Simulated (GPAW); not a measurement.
CuI (Cmcm), treated twice.

Symmetry: Cmcm, No. 63, orthorhombic system. Conventional cell: a = 7.466 Å, b = 7.422 Å, c = 4.307 Å, α = 90.00°, β = 90.00°, γ = 90.00°. Nearest to Cu lie 2 Cu at 2.46 Å and 3 I at 2.58 to 2.59 Å. I has 3 Cu at 2.58 to 2.59 Å nearest. Farther neighbours and most contacts between anions are not listed.

```cif
data_structure
_symmetry_space_group_name_H-M 'P 1'
_symmetry_Int_Tables_number 1
_cell_length_a 5.2639
_cell_length_b 5.2639
_cell_length_c 4.3070
_cell_angle_alpha 90.000
_cell_angle_beta 90.000
_cell_angle_gamma 89.660
_cell_volume 119.34
loop_
_atom_site_label
_atom_site_type_symbol
_atom_site_fract_x
_atom_site_fract_y
_atom_site_fract_z
_atom_site_occupancy
Cu1 Cu 0.42044 0.57956 0.75000 1
Cu2 Cu 0.57956 0.42044 0.25000 1
I3 I 0.77004 0.22996 0.75000 1
I4 I 0.22996 0.77004 0.25000 1
```

The cell and positions are those that the Materials Project relaxed with its own functionals (PBE, PBE+U or r2SCAN), kept fixed. This is not the form that CuI usually takes at ambient conditions. Spin-orbit coupling is left out unless a run names it.

The first (GPAW, G0W0 on LDA, PAW, 2×2×2 mesh, 186 bands, screening to 78 eV, Godby-Needs plasmon pole) moved the gap on the mesh from 0.87 eV to 2.04 eV.

Question: What gap does the second give (GPAW, one-shot HSE06 on LDA, PAW, 2×2×2 mesh, static)?

2.66 eV, that is +0.62 eV from the first. A hybrid holds a fixed share of exchange, and no screening is computed.

The 2×2×2 mesh is coarse for this cell, which bears on the long-range parts of exchange and screening.

Measured cost of this study's runs, whether or not they are used above (GPAW, CuI, 4 atoms, cutoff 600 eV), all on 4 MPI ranks of Arm Neoverse V2, shared host:

| run | level | k-mesh | bands | screening cutoff | frequencies | wall time |
| --- | --- | --- | --- | --- | --- | --- |
| SCF | LDA | 4×4×6 | – | – | – | 14 s |
| states at fixed density | LDA | 2×2×2 | 411 | – | – | 1.7 min |
| G0W0 | LDA | 2×2×2 | 186 | 78 eV | plasmon pole | 19 s |
| hybrid levels | HSE06 on LDA | 2×2×2 | – | – | – | 2.4 s |

Each time is that of one step. Some steps read the files of earlier runs, which need not all be listed here.

[Paths, hosts, dates, memory and timing lines, banners, echoed tables and standing remarks are left out of the program output.]

[Logs are printed without paths, hosts, clocks, repeated set-up lines and the standing remarks that a program may print on its own settings, such as how far it seeks lower states.]

[Runs of the session that timed out or met a known fault of the program may be left out.]

[Hosts, paths, dates, database ids (printed as entryN), source tags and the programs' standing remarks are cut or masked in the printed files.]
